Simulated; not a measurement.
# Te_F in BaLiF3 (Pm-3m), charge −1, part 2 of 2

How does the lattice of BaLiF3 (Pm-3m) respond to Te_F at charge −1, and which states lie at the filling edge? The model is a cell of 80 host atoms with 1 F taken out and 1 Te put in.

Plane-wave PAW DFT, PBEsol; relaxation and single points of a defect supercell at fixed charge in a uniform background.

So far: The starting structure; Geometry, PBEsol.

## 3. Single point on the relaxed structure

Level of this step: plane-wave PAW DFT, PBEsol; single point of a charged defect supercell on the structure relaxed with PBEsol.

This run also reports how far each state near the gap is spread.

Input file qm1.point/input.yaml:

```yaml
crystal:
  checkpoint: "../qm1.relax.run"
  host: checkpoint
total_charge: -1
basis:
  ecutwfc: 420
  xc_grid: 2
hamiltonian:
  xc: pbesol
kpoints:
  mp_grid: { grid: [1, 1, 1], shift: [0.25, 0.25, 0.25] }
scf:
  occupations: { method: fixed }
  max_iter: 60
output:
  forces: true
  eigenvalues: true
  charged_corrections:
    epsilon: 2.69
    static_epsilon: 15.66
    defect_position: [0.5, 0.25, 0.75]
  eigenstates: { localisation: true }
  populations: true
  band_densities: [{ bands: [v1, v1] }, { bands: [c1, c1] }]
  write_density: true
  write_potential: true
  volumetric_format: npy
  elf: true
checkpoint:
  read: "../qm1.relax.run"
  write: "../qm1.point.run"
  compress: false
  write_wavefunctions: false
  write_every: 100000
```

On the command line:

```sh
> dft run input.yaml --threads 4 --pin off --max-ram 6594MiB --backend cpu --events-out ev --progress --plain --runs-dir out
```

Numbers of over 12 decimals in the logs are rounded to 6 here.

What it wrote:

```text
[...]
crystal.checkpoint: the structure is that of <dir>, a `relax` run, at its step 6: its result, under pbesol at a charge of -1 e; 80 atoms read, 0 with a starting moment; crystal.structure_sha256 for this input is
[...]
Crystal: 80 atoms, lattice volume = 992.541 Å³
Basis set: ecut = 420 eV, 19579 PW (Γ), exchange–correlation on 150×150×150 points (8 copies of the dense FFT grid, shifted against one another)
Bands: 357, of which v1, the nominal top of the filled ones, is band 277 counted from 1 (276 counted from 0)
Symmetry: 1 space group operations
[...]
k-points: 1
[...]
SCF iter   1: F=—  HF=-141703.238060 eV  |F-HF|=—  |Δ(HF+E_count)|=         —  Δρ=1.25e-6  dr2=1.81e-8  ethr=1.03e-11  ⟨swp⟩=3.0  Hψ=862  notcnv=0
[...]
SCF iter   2: F=-141703.238060 eV  HF=-141703.238060 eV  |F-HF|=2.71e-9  |Δ(HF+E_count)|=   5.62e-9  Δρ=8.05e-7  dr2=8.46e-9  ethr=3.26e-12  ⟨swp⟩=7.0  Hψ=1747  notcnv=0
SCF 1 converged in 2 iterations: F = -141703.238060 eV  dr2 = 8.46e-9
[...]
SCF converged after 2 iterations
Free energy (F): -141703.238060 eV
[...]
Internal energy: -141703.238060 eV  (E = F + TS)
E sigma→0 (E₀):  -141703.238060 eV
Fermi energy:    9.312965 eV
[...]
--- Forces (eV/Å), atoms counted from 1 ---
  atom   1  Ba     0.00117353     0.00594184    -0.00393821
  atom   2  Ba     0.00165746     0.00082682    -0.00118428
  [... 9 atoms left out ...]
  atom  12  Ba    -0.01769106     0.00129049     0.00068839
  [... 1 atom left out ...]
  atom  14  Li    -0.01317761     0.00262651     0.00160043
  [... 26 atoms left out ...]
  atom  41  Ba     0.00739345    -0.00007300     0.00064468
  [... 10 atoms left out ...]
  atom  52  Ba     0.01772032    -0.00114222    -0.00136165
  atom  53  Li     0.01428249    -0.00164247    -0.00067868
  [... 1 atom left out ...]
  atom  55  Te     0.00001488    -0.00329925     0.00167652
  [... 1 atom left out ...]
  atom  57  F      0.00932014    -0.00068403     0.00457709
  atom  58  F      0.00834875     0.00024913    -0.00334672
  atom  59  F      0.00881892     0.00632869    -0.00020557
  [... 11 atoms left out ...]
  atom  71  Ba    -0.00446898     0.00127203    -0.00049532
  [... 9 atoms left out ...]
  max |Σ_I F_I| component: 2.70e-5 eV/Å
--- Charged-cell corrections in eV (Makov–Payne, q = -1.000 e, ε = 2.690 of the electrons, 15.660 with the ions) ---
[...]
E_corr1          = +0.774985  (monopole, q²α_M/2εL)
  F Makov-Payne    = n/a  (the rows are of the electrons' constant alone; dft place-levels tells what screens the charge)
[...]
--- Band table (eV) ---
[...]
--- Löwdin populations: 80 sites ---
  site symbol       q [e]
     0     Ba      8.1576
     1     Ba      8.1482
  [... 9 atoms left out ...]
    11     Ba      8.1755
  [... 1 atom left out ...]
    13     Li      2.3427
  [... 26 atoms left out ...]
    40     Ba      8.1748
  [... 10 atoms left out ...]
    51     Ba      8.1755
    52     Li      2.3426
  [... 1 atom left out ...]
    54     Te     17.2056
  [... 1 atom left out ...]
    56      F      7.7490
    57      F      7.7495
    58      F      7.7490
  [... 11 atoms left out ...]
    70     Ba      8.1749
  [... 9 atoms left out ...]
  spilling = 0.009168 (of n_electrons = 554.000000)
--- Band densities, each state counted as filled ---
  window                                       electrons  max residual (eV)  cut levels
  bands: [v1, v1]                               2.000000            9.8e-10           0
  bands: [c1, c1]                               2.000000             1.8e-5           0
```

Run time: 20 s. Hardware: 4 threads of Arm Neoverse V2, shared host; peak memory 2 GiB.

States next to the filling edge at the first k-point, on the run's own zero (eigenstates.tsv). The participation number counts the atoms that a state is spread over, of 80; bands count from 0.

| spin | band | energy (eV) | occupation | participation | largest share on | share |
| --- | --- | --- | --- | --- | --- | --- |
| both | 271 | 5.541 | 2.00 | 12.8 | F75 | 0.13 |
| both | 272 | 5.578 | 2.00 | 14.8 | F5 | 0.10 |
| both | 273 | 5.677 | 2.00 | 12.7 | F45 | 0.11 |
| both | 274 | 9.057 | 2.00 | 2.6 | Te55 | 0.60 |
| both | 275 | 9.143 | 2.00 | 2.6 | Te55 | 0.60 |
| both | 276 | 9.313 | 2.00 | 3.5 | Te55 | 0.51 |
| both | 277 | 12.085 | 0.00 | 39.1 | Ba71 | 0.05 |
| both | 278 | 12.182 | 0.00 | 42.0 | Ba1 | 0.05 |
| both | 279 | 13.228 | 0.00 | 31.4 | Ba71 | 0.07 |
| both | 280 | 13.306 | 0.00 | 31.7 | Ba62 | 0.09 |
| both | 281 | 13.441 | 0.00 | 30.6 | Ba1 | 0.09 |

Under PBEsol at one point at (¼, ¼, ¼), the highest filled state is spread over 4 of 80 atoms, and the lowest empty one, 2.77 eV above it, is spread over 39 of 80 atoms.

Löwdin populations of the atoms near the centre, and their excess over far atoms of the same element, which can also hold differences between inequivalent host sites (the log counts sites from 0):

| atom | distance from the centre (Å) | electrons | excess |
| --- | --- | --- | --- |
| Te55 | 0.00 | 17.206 | - |
| Li53 | 2.39 | 2.343 | 0.032 |
| Li14 | 2.40 | 2.343 | 0.032 |
| Ba12 | 3.01 | 8.175 | 0.024 |
| Ba71 | 3.02 | 8.175 | 0.024 |
| Ba41 | 3.02 | 8.175 | 0.024 |
| Ba52 | 3.02 | 8.175 | 0.024 |
| F59 | 3.08 | 7.749 | 0.000 |

Smooth density of the highest filled band in the ac plane at fractional y = 0.250, through the centre, with atoms of Ba and F and Te within 0.45 Å of it.

Ten steps, logarithmic in the rise over the least value, from '_' (0.00 Å⁻³) to '@' (0.19 Å⁻³), each cell a mean:
```
______________==++--..------::==++::____________..____________
__________________..--++****++==::____________________________
________________..--++##%%@@%%##++--::..______________________
________....____::--++##%%@@@@@@%%**==::..____....____________
__________....__..::--++##%%%%%%##**==--::..__......__________
____________________..::--==**##**==::..______________________
____________....____....::==**####****==--....________________
____________......__..::--++##%%@@@@@@##++--::..__....________
______________....____..::==**%%@@@@@@%%**==--..____..________
__________________________..--++####%%##++--..________________
____________________________..::--==++++==..::::______________
______________..____________--##**::..::....**##==____________
____________________________..++##++..______++##**==..________
____________________________::++**--__________..++**--..______
______________________________::----..__________::----..______
________________________________......____________....________
______________________________::..________________________::--
--::________________________..--::________________________::==
--==..______________________..--::____________________________
__..__________________________________________________________
________..::..____________..::..______________________________
________::==++::__________::====::..__________________________
________..==**++--________::++**==..__________________________
____________::##%%==______::**%%++..__________________________
```
Columns run along a (11.2 Å), rows up along c (11.2 Å). Atoms in or near the plane, at fractional coordinates: Ba at (0.25, 0.25), F at (0.00, 0.25), F at (0.22, 0.02), F at (0.00, 0.00), Ba at (0.23, 0.75), F at (0.00, 0.75), F at (0.25, 0.50), F at (0.00, 0.50), Ba at (0.75, 0.25), F at (0.50, 0.25), F at (0.75, 0.00), F at (0.48, 0.03), Ba at (0.77, 0.75), Te at (0.50, 0.75) and more.

Smooth density of the lowest empty band in the ac plane at fractional y = 0.250, through the centre, with atoms of Ba and F and Te within 0.45 Å of it.

Values in units of 1e-3 Å⁻³, 13 rows by 16 columns, each cell a mean:
```
2.3 0.2 0.1 0.6 0.7 0.5 0.1 0.3 0.7 0.8 0.4 0.4 2.6 0.2 0.0 0.7
1.2 2.7 1.5 2.7 4.7 3.2 1.2 0.5 2.3 3.9 4.2 0.9 2.2 1.9 0.5 0.2
0.8 2.3 3.9 2.7 5.5 2.9 1.2 1.7 1.8 2.1 4.5 3.6 3.1 3.3 0.9 0.5
0.7 0.4 1.7 3.0 2.5 3.1 1.4 1.8 3.2 0.7 1.4 3.4 2.9 2.6 1.7 0.5
0.3 0.4 2.1 3.6 1.3 5.0 4.8 2.9 0.8 0.9 3.2 5.4 4.6 1.8 4.0 1.9
0.5 0.0 0.2 1.1 0.4 0.5 1.5 1.2 0.6 0.1 0.8 1.3 1.3 0.4 0.3 0.9
2.4 0.1 0.0 1.9 1.9 0.1 0.1 0.6 2.6 0.2 0.0 0.5 2.1 0.2 0.0 1.1
0.5 0.6 0.3 0.2 0.6 0.5 0.2 0.1 0.5 0.2 0.1 0.1 0.5 0.1 0.0 0.2
0.5 1.3 1.9 0.7 1.8 1.2 0.4 0.1 0.1 0.6 1.4 0.5 1.2 0.6 0.1 0.1
0.2 0.1 0.4 1.0 1.1 0.5 0.1 0.1 0.2 0.1 0.5 1.0 1.1 0.5 0.1 0.1
0.1 0.1 0.5 1.4 0.7 1.5 0.8 0.2 0.1 0.3 0.9 1.7 0.9 1.6 1.3 0.5
0.3 0.0 0.1 0.3 0.2 0.2 0.3 0.2 0.0 0.2 0.6 0.9 0.5 0.4 1.0 0.7
0.9 0.0 0.1 1.6 1.3 0.0 0.0 2.1 1.3 0.0 0.0 0.6 1.4 0.0 0.0 0.9
```
Columns run along a (11.2 Å), rows up along c (11.2 Å). Atoms in or near the plane, at fractional coordinates: Ba at (0.25, 0.25), F at (0.00, 0.25), F at (0.22, 0.02), F at (0.00, 0.00), Ba at (0.23, 0.75), F at (0.00, 0.75), F at (0.25, 0.50), F at (0.00, 0.50), Ba at (0.75, 0.25), F at (0.50, 0.25), F at (0.75, 0.00), F at (0.48, 0.03), Ba at (0.77, 0.75), Te at (0.50, 0.75) and more.

Electrostatic potential energy in the ac plane at fractional y = 0.250, through the centre, with atoms of Ba and F and Te within 0.45 Å of it. With pseudopotentials it is smooth inside the atoms' cores, unlike the true potential.

Ten even steps from '0' (-35 eV) to '9' (13 eV), each cell a mean:
```
0179999658999996589999510499983
7689999999999999999999986899999
9998888999999999999988889999999
9997544579997666899875446899999
5897410136886698778863111479953
0388510003787699976873100147840
0169741001488679996886300026883
7689975222589976765898742135899
9999998766789998778999987667899
9999999998899999999999999889999
5899984369999999999999999999963
0389982005999942489999424899950
0169997202899950039999500399994
7689999877999995238999952389999
9999878899999999989988888899999
9998643468999999999864457999999
5998620014799844799741113689953
0389730001489810169851000268940
0179862000268961039974100147983
7789987422368998679997521247899
9999999876688999999999876568999
9999986799999757999999999889999
6999951049999500499997348999953
0499983016999830179996101799940
```
Columns run along a (11.2 Å; values clipped at the 3rd and 97th percentile), rows up along c (11.2 Å). Atoms in or near the plane, at fractional coordinates: Ba at (0.25, 0.25), F at (0.00, 0.25), F at (0.22, 0.02), F at (0.00, 0.00), Ba at (0.23, 0.75), F at (0.00, 0.75), F at (0.25, 0.50), F at (0.00, 0.50), Ba at (0.75, 0.25), F at (0.50, 0.25), F at (0.75, 0.00), F at (0.48, 0.03), Ba at (0.77, 0.75), Te at (0.50, 0.75) and more.

## 4. A twin run

A result that moves with a numerical setting isn't converged in it, so settings are changed against the first run's last step.

Input file qm1.try0/input.yaml:

```yaml
crystal:
  lattice:
    - [0.0, 7.91722089, 7.91722089]
    - [7.91722089, 0.0, 7.91722089]
    - [7.91722089, 7.91722089, 0.0]
  atoms:
    - { symbol: Ba, position: [0.00012608, -0.00136011, 0.00163048] }
    - { symbol: Ba, position: [0.24751126, 0.25238225, 0.25323695] }
[... 9 atom lines left out ...]
    - { symbol: Ba, position: [0.22982922, 0.2510073, 0.75090037] }
[... 1 atom line left out ...]
    - { symbol: Li, position: [0.34837798, 0.40154258, 0.90149759] }
[... 25 atom lines left out ...]
    - { symbol: F, position: [0.22519954, 0.52473491, 0.76849005] }
    - { symbol: Ba, position: [0.50036229, -0.01972119, 0.01962405] }
[... 10 atom lines left out ...]
    - { symbol: Ba, position: [0.77049928, 0.24934822, 0.74929168] }
    - { symbol: Li, position: [0.65183001, 0.09870177, 0.59879787] }
[... 1 atom line left out ...]
    - { symbol: Te, position: [0.50017007, 0.24990785, 0.75037212] }
[... 1 atom line left out ...]
    - { symbol: F, position: [0.51899283, -0.02504235, 0.73188631] }
    - { symbol: F, position: [0.77513906, 0.23168958, 0.47559788] }
    - { symbol: F, position: [0.51871241, 0.23191962, 0.47526681] }
    - { symbol: F, position: [0.7752929, -0.02460335, 0.73157621] }
[... 10 atom lines left out ...]
    - { symbol: Ba, position: [0.50002784, 0.51960829, 0.48088977] }
[... 8 atom lines left out ...]
    - { symbol: F, position: [0.75252411, 0.499653, 0.7495724] }
  host:
    repeats: [2, 2, 2]
    atoms:
      - { symbol: Ba, position: [0.0, 0.0, 0.0] }
      - { symbol: Ba, position: [0.5, 0.5, 0.5] }
      # ... 8 more atoms of the perfect host
total_charge: -1
basis:
  ecutwfc: "200 eV"
  xc_grid: 2
hamiltonian:
  xc: pbesol
kpoints:
  mp_grid: { grid: [1, 1, 1], shift: [0.25, 0.25, 0.25] }
scf:
  occupations: { method: fixed }
  convergence: { dr2_threshold: 0.0001 }
  max_iter: 60
output:
  forces: true
  eigenvalues: true
  charged_corrections:
    epsilon: 2.69
    static_epsilon: 15.66
    defect_position: [0.5, 0.25, 0.75]
```

What it wrote:

```text
[...]
Warning: basis.ecutwfc = 200 eV is below the records' recommended 420 eV, and the density's cutoff is lower with it unless basis.ecutrho_ratio is high enough to keep the records' density cutoff: compare with a run at a higher cutoff
Warning: scf.convergence.dr2_threshold = 1e-4 eV is looser than this run's default, which is 1e-7 eV or tighter. The error in the forces grows as the threshold's square root, so leave the key out unless less accurate forces are enough
[...]
Crystal: 80 atoms, lattice volume = 992.541 Å³
Basis set: ecut = 200 eV, 6375 PW (Γ), exchange–correlation on 108×108×108 points (8 copies of the dense FFT grid, shifted against one another)
Bands: 357, of which v1, the nominal top of the filled ones, is band 277 counted from 1 (276 counted from 0)
Symmetry: 1 space group operations
[...]
k-points: 1
[...]
SCF iter   1: F=—  HF=-141256.426260 eV  |F-HF|=—  |Δ(HF+E_count)|=         —  Δρ=2.27e-1  dr2=1.95e2  ethr=1.77e-3  ⟨swp⟩=5.0  Hψ=1168  notcnv=0  defer=78
[...]
SCF iter   3: F=—  HF=-141185.610926 eV  |F-HF|=—  |Δ(HF+E_count)|=   8.67e-1  Δρ=2.64e-2  dr2=2.13e0  ethr=1.25e-3  ⟨swp⟩=2.0  Hψ=372  notcnv=0  defer=42
automatic band count: iteration 3 solves 321 bands in place of 357: the levels show a gap, and the empty bands left out lie too high to hold charge; the band table lists the bands solved (type scf.n_extra_bands for more)
SCF iter   4: F=—  HF=-141185.288592 eV  |F-HF|=—  |Δ(HF+E_count)|=   3.22e-1  Δρ=1.13e-2  dr2=4.05e-1  ethr=3.85e-4  ⟨swp⟩=2.0  Hψ=372  notcnv=0  defer=42
[...]
SCF iter   8: F=-141185.182370 eV  HF=-141185.182370 eV  |F-HF|=1.69e-7  |Δ(HF+E_count)|=   7.13e-7  Δρ=8.92e-6  dr2=6.77e-7  ethr=1.74e-9  ⟨swp⟩=11.0  Hψ=1053  notcnv=0
SCF 1 converged in 8 iterations: F = -141185.182370 eV  dr2 = 6.77e-7
[...]
SCF converged after 8 iterations
Free energy (F): -141185.182370 eV
[...]
Internal energy: -141185.182370 eV  (E = F + TS)
E sigma→0 (E₀):  -141185.182370 eV
Fermi energy:    9.440221 eV
[...]
--- Forces (eV/Å), atoms counted from 1 ---
  atom   1  Ba     0.00143242    -0.07940109     0.08216530
  atom   2  Ba    -0.03157810     0.01894915     0.01626217
  [... 9 atoms left out ...]
  atom  12  Ba    -0.10835549     0.31441943     0.30987598
  [... 1 atom left out ...]
  atom  14  Li    -0.28341264    -0.00499068    -0.00712209
  [... 26 atoms left out ...]
  atom  41  Ba     0.01790165    -0.34686645     0.34514115
  [... 10 atoms left out ...]
  atom  52  Ba     0.10821539    -0.31027420    -0.31396748
  atom  53  Li     0.28499368     0.00677038     0.00688445
  [... 1 atom left out ...]
  atom  55  Te     0.00012437    -0.00675888     0.00444736
  [... 1 atom left out ...]
  atom  57  F      0.26776539    -0.04734642    -0.19369780
  atom  58  F      0.16135388    -0.03735858     0.19102148
  atom  59  F      0.26550293    -0.18689127    -0.04683071
  [... 11 atoms left out ...]
  atom  71  Ba    -0.01149387     0.34489699    -0.34269736
  [... 9 atoms left out ...]
  max |Σ_I F_I| component: 2.05e-4 eV/Å
[...]
E_corr1          = +0.774985  (monopole, q²α_M/2εL)
[...]
--- Band table (eV) ---
[...]
```

Elapsed: 13 s, on 4 threads; peak memory 1 GiB; 46 s of CPU time.

The run converged with other settings, drawn as a test and not checked for convergence; the results below rest on the first set.

What was changed: basis.ecutwfc = "200 eV" (was 420) and scf.convergence.dr2_threshold = 0.0001.

From the caveats of place-levels on the PBEsol run of this state at one point at (¼, ¼, ¼), each cut to its opening words:

- charge −1: how wide its charge is, is not read beside other atoms or cores, and a band state would take no correction
- charge −1: its alignment with the host at atomic sites is doubtful: the mean over the far sites moves by +0.1690 eV from their farther parts to their nearer, more than [...]
- charge −1: its displacements don't fall off away from the defect: farther atoms stand 0.063 Å off the host's places

## 5. Results

```json
{
  "charge": "−1",
  "total moment": "none, the run has no spin polarisation",
  "energy gained in the first finished relaxation of this state as set up": "4.88 eV, from the randomly displaced start",
  "largest displacement from the ideal sites": "0.42 Å",
  "neighbours of Te55": "Li 2.40, Li 2.40, Ba 3.02, Ba 3.02, Ba 3.02, Ba 3.02 Å",
  "correction by place-levels, image charge and alignment (PBEsol)": "-0.06 eV",
  "move of Te55 off its site": "0.00 Å",
  "highest filled state at the first k-point": "spread over 4 of 80 atoms",
  "lowest empty state at the first k-point": "2.77 eV above it, spread over 39 of 80 atoms"
}
```

At charge −1 the cell relaxes by 4.88 eV from its start (a figure that depends in part on that start) in its first finished relaxation; after the last one (PBEsol) atoms stand up to 0.42 Å from the ideal sites; at the first k-point the highest filled state is spread over 4 of 80 atoms and the lowest empty one lies 2.77 eV above it. place-levels (PBEsol) holds charge −1 at 0 μB, and puts (0/−1) at 4.05 eV above the valence top, with a gap of 6.60 eV. The energy fell by 4.877 eV from the randomly displaced start; against the sites as typed, Li14 ends farthest off, by 0.42 Å, once the mean shift is taken out. Keep in mind: one k-point off the zone centre stands for the whole zone; PBEsol makes the gap too small and tends to spread out bound carriers; spin–orbit coupling, which can matter with heavy atoms, is left out.

[Logs are printed without paths, hosts, clocks, repeated set-up lines and the standing remarks that a program may print on its own settings, such as how far it seeks lower states.]

[Hosts, paths, dates, database ids (printed as entryN), source tags and the programs' standing remarks are cut or masked in the printed files.]

[A defect's name tells the site on which it was built; relaxed atoms can leave that site.]

[For some hosts the program warned that the k-mesh of the response run may be too coarse for force constants and the static dielectric constant; such warnings are not shown here.]
